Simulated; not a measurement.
# GaN (F-43m): Nb_Ga, q = +2, part 2 of 2

Aim: the structure, spin and electronic states of Nb_Ga in GaN (F-43m) with charge +2. The model is a cell of 54 host atoms with 1 Ga taken out and 1 Nb put in.

Plane-wave PAW DFT, r2SCAN; relaxation and single points of a defect supercell at fixed charge in a uniform background.

So far: Starting point; Relaxation, r2SCAN.

### Step 3. Single point on the relaxed structure

Level of this step: plane-wave PAW DFT, r2SCAN; single point of a charged defect supercell on the structure relaxed with r2SCAN; PAW set soft_1.

This run also reports how far each state near the gap is spread.

qp2.point/input.yaml reads:

```yaml
crystal:
  checkpoint: "../qp2.relax.run"
  host: checkpoint
total_charge: 2
basis:
  ecutwfc: 500
  xc_grid: 2
hamiltonian:
  xc: r2scan
  pseudopotentials: { kind: paw, paw: { folder: soft_1 } }
kpoints:
  mp_grid: { grid: [2, 2, 2], shift: [0.5, 0.5, 0.5] }
scf:
  occupations: { method: fixed }
  max_iter: 80
output:
  forces: true
  eigenvalues: true
  charged_corrections:
    epsilon: 6.0
    static_epsilon: 10.56
    defect_position: [0.333333, 0.666667, 0.666667]
  eigenstates: { localisation: true }
  populations: true
checkpoint:
  read: "../qp2.relax.run"
  write: "../qp2.point.run"
  compress: false
  write_wavefunctions: false
  write_every: 100000
```

Run with:

```bash
dft run input.yaml --threads 4 --pin off --max-ram 15073MiB --backend cpu --events-out ev --progress --plain --runs-dir out
```

Numbers of over 12 decimals in the logs are rounded to 6 here.

Output:

```text
[...]
Warning: at least one further symmetry operation maps every atom of the structure, as the run holds it, onto an atom to within 3.42e-5 (fractional), and is not used: no operation is sought that the atoms, as the run holds them, miss by more than 2.00e-5, [...]
crystal.checkpoint: the structure is that of <dir>, a `relax` run, at its step 5: its result, under r2scan at a charge of 2 e; 54 atoms read, 0 with a starting moment; crystal.structure_sha256 for this input is
[...]
Crystal: 54 atoms, lattice volume = 614.353 Å³
Basis set: ecut = 500 eV, 15593 PW (Γ), exchange–correlation on 144×144×144 points (8 copies of the dense FFT grid, shifted against one another)
Bands: 296, of which v1, the nominal top of the filled ones, is band 242 counted from 1 (241 counted from 0)
Symmetry: 1 space group operations
[...]
k-points: 4 of 8 (time reversal used)
[...]
SCF iter   1: F=—  HF=-113558.135090 eV  |F-HF|=—  |Δ(HF+E_count)|=         —  Δρ=7.30e-7  dr2=2.58e-9  dr2_τ=8.43e-11  ethr=1.69e-12  ⟨swp⟩=3.0  Hψ=2924  notcnv=0
[...]
SCF iter   2: F=-113558.135090 eV  HF=-113558.135090 eV  |F-HF|=4.95e-10  |Δ(HF+E_count)|=  6.98e-10  Δρ=4.61e-7  dr2=1.13e-9  dr2_τ=2.11e-11  ethr=1.00e-12  ⟨swp⟩=2.0  Hψ=2164  notcnv=0
SCF 1 converged in 2 iterations: F = -113558.135090 eV  dr2 = 1.13e-9
[...]
SCF converged after 2 iterations
Free energy (F): -113558.135090 eV
[...]
Internal energy: -113558.135090 eV  (E = F + TS)
E sigma→0 (E₀):  -113558.135090 eV
Fermi energy:    9.586493 eV
[...]
--- Forces (eV/Å), atoms counted from 1 ---
  atom   1  Ga     0.00236724     0.00044294     0.00025154
  atom   2  N     -0.00005926    -0.00003518     0.00031916
  [... 2 atoms left out ...]
  atom   5  Ga     0.00163096    -0.00140247     0.00712984
  [... 12 atoms left out ...]
  atom  18  N     -0.00021338    -0.00310629    -0.00187633
  [... 2 atoms left out ...]
  atom  21  Ga     0.00637286    -0.00359607     0.00241540
  [... 1 atom left out ...]
  atom  23  Ga     0.00372795    -0.00475107     0.00136945
  [... 6 atoms left out ...]
  atom  30  N     -0.00166876     0.00112794    -0.00054983
  atom  31  Ga     0.00118441     0.00217077    -0.00600293
  [... 2 atoms left out ...]
  atom  34  N     -0.00256733    -0.00200606     0.00035188
  atom  35  Nb     0.00029969     0.00116163    -0.00067527
  atom  36  N      0.00082287     0.00207585     0.00366055
  [... 16 atoms left out ...]
  atom  53  Ga    -0.00397745     0.00314623     0.00040470
  [... 1 atom left out ...]
  max |Σ_I F_I| component: 6.42e-3 eV/Å
--- Charged-cell corrections in eV (Makov–Payne, q = +2.000 e, ε = 6.000 of the electrons, 10.560 with the ions) ---
[...]
E_corr1          = +1.630788  (monopole, q²α_M/2εL)
  F Makov-Payne    = n/a  (the rows are of the electrons' constant alone; dft place-levels tells what screens the charge)
[...]
--- Band table (eV) ---
[...]
[... further k-points left out ...]
--- Löwdin populations: 54 sites ---
  site symbol       q [e]
     0     Ga     12.1362
     1      N      5.7886
  [... 2 atoms left out ...]
     4     Ga     12.1484
  [... 12 atoms left out ...]
    17      N      5.6993
  [... 2 atoms left out ...]
    20     Ga     12.1484
  [... 1 atom left out ...]
    22     Ga     12.1483
  [... 6 atoms left out ...]
    29      N      5.6993
    30     Ga     12.1483
  [... 2 atoms left out ...]
    33      N      5.6993
    34     Nb     11.5973
    35      N      5.6991
  [... 16 atoms left out ...]
    52     Ga     12.1483
  [... 1 atom left out ...]
  spilling = 0.001686 (of n_electrons = 484.000000)
```

The job ended after 46 s (4 threads of Arm Neoverse V2, shared host; peak memory 4.3 GiB).

From eigenstates.tsv, first k-point; energies on the run's zero. The participation number counts the atoms that a state is spread over, of 54; bands count from 0.

```csv
spin,band,energy (eV),occupation,participation,largest share on,share
both,236,8.918,2.00,28.9,N48,0.05
both,237,8.954,2.00,27.8,N38,0.08
both,238,9.115,2.00,33.4,N38,0.05
both,239,9.115,2.00,33.4,N38,0.05
both,240,9.586,2.00,28.2,N44,0.06
both,241,9.586,2.00,28.2,N40,0.06
both,242,12.373,0.00,3.1,Nb35,0.55
both,243,12.373,0.00,3.1,Nb35,0.55
both,244,12.527,0.00,53.1,Nb35,0.03
both,245,13.582,0.00,9.0,Nb35,0.30
both,246,13.805,0.00,8.0,Nb35,0.32
```

Under r2SCAN at the first k-point of a 2×2×2 shifted mesh, the highest filled state is spread over 28 of 54 atoms, and the lowest empty one, 2.79 eV above it, is spread over 3 of 54 atoms.

Löwdin populations of the atoms near the centre, and their excess over far atoms of the same element, which can also hold differences between inequivalent host sites (the log counts sites from 0):

```csv
atom,distance from the centre (Å),electrons,excess
Nb35,0.01,11.597,-
N36,1.94,5.699,-0.087
N34,1.95,5.699,-0.087
N18,1.95,5.699,-0.087
N30,1.95,5.699,-0.087
Ga23,3.23,12.148,0.013
Ga53,3.23,12.148,0.013
Ga21,3.23,12.148,0.013
```

From the caveats of place-levels on the r2SCAN run of this state at a 2×2×2 shifted mesh, each cut to its opening words:

- charge +2: it parts from the run at its places by a charge that spreads by about 1.6 Å along one vector (1.3 Å or more is wide), by its potential at epsilon 6, taken for [...]
- charge +2: its alignment with the host at atomic sites is doubtful: the mean over the far sites moves by -0.1666 eV from their farther parts to their nearer, more than [...]

### Step 4. Outcome

```json
{"charge": "+2", "total moment": "none, the run has no spin polarisation", "energy gained in the first finished relaxation of this state as set up": "1.97 eV, from the randomly displaced start", "largest displacement from the ideal sites": "0.06 Å", "neighbours of Nb35": "N 1.95, N 1.95, N 1.95, N 1.95, Ga 3.23, Ga 3.23, Ga 3.23, Ga 3.24, Ga 3.24, Ga 3.24, Ga 3.24, Ga 3.24, Ga 3.24, Ga 3.24 Å", "move of Nb35 off its site": "0.00 Å", "highest filled state at the first k-point": "spread over 28 of 54 atoms", "lowest empty state at the first k-point": "2.79 eV above it, spread over 3 of 54 atoms"}
```

At charge +2 the cell relaxes by 1.97 eV from its start (a figure that depends in part on that start) in its first finished relaxation; after the last one (r2SCAN) atoms stand up to 0.06 Å from the ideal sites; at the first k-point the highest filled state is spread over 28 of 54 atoms and the lowest empty one lies 2.79 eV above it. place-levels (r2SCAN) holds charge +2 at 0 μB, and puts (+2/+1) at 1.91 eV above the valence top, with a gap of 2.17 eV. The energy fell by 1.973 eV from the randomly displaced start; against the sites as typed, Ga47 ends farthest off, by 0.06 Å, once the mean shift is taken out. Against a neutral run at the same places, place-levels reads the difference in charge as wide (1.62 Å where it is widest against the cell, wide from 1.35 Å); the carrier so read can be that of either run. Keep in mind: r2SCAN makes the gap too small and tends to spread out bound carriers.

[Logs are printed without paths, hosts, clocks, repeated set-up lines and the standing remarks that a program may print on its own settings, such as how far it seeks lower states.]

[Hosts, paths, dates, database ids (printed as entryN), source tags and the programs' standing remarks are cut or masked in the printed files.]

[A defect's name tells the site on which it was built; relaxed atoms can leave that site.]

[For some hosts the program warned that the k-mesh of the response run may be too coarse for force constants and the static dielectric constant; such warnings are not shown here.]
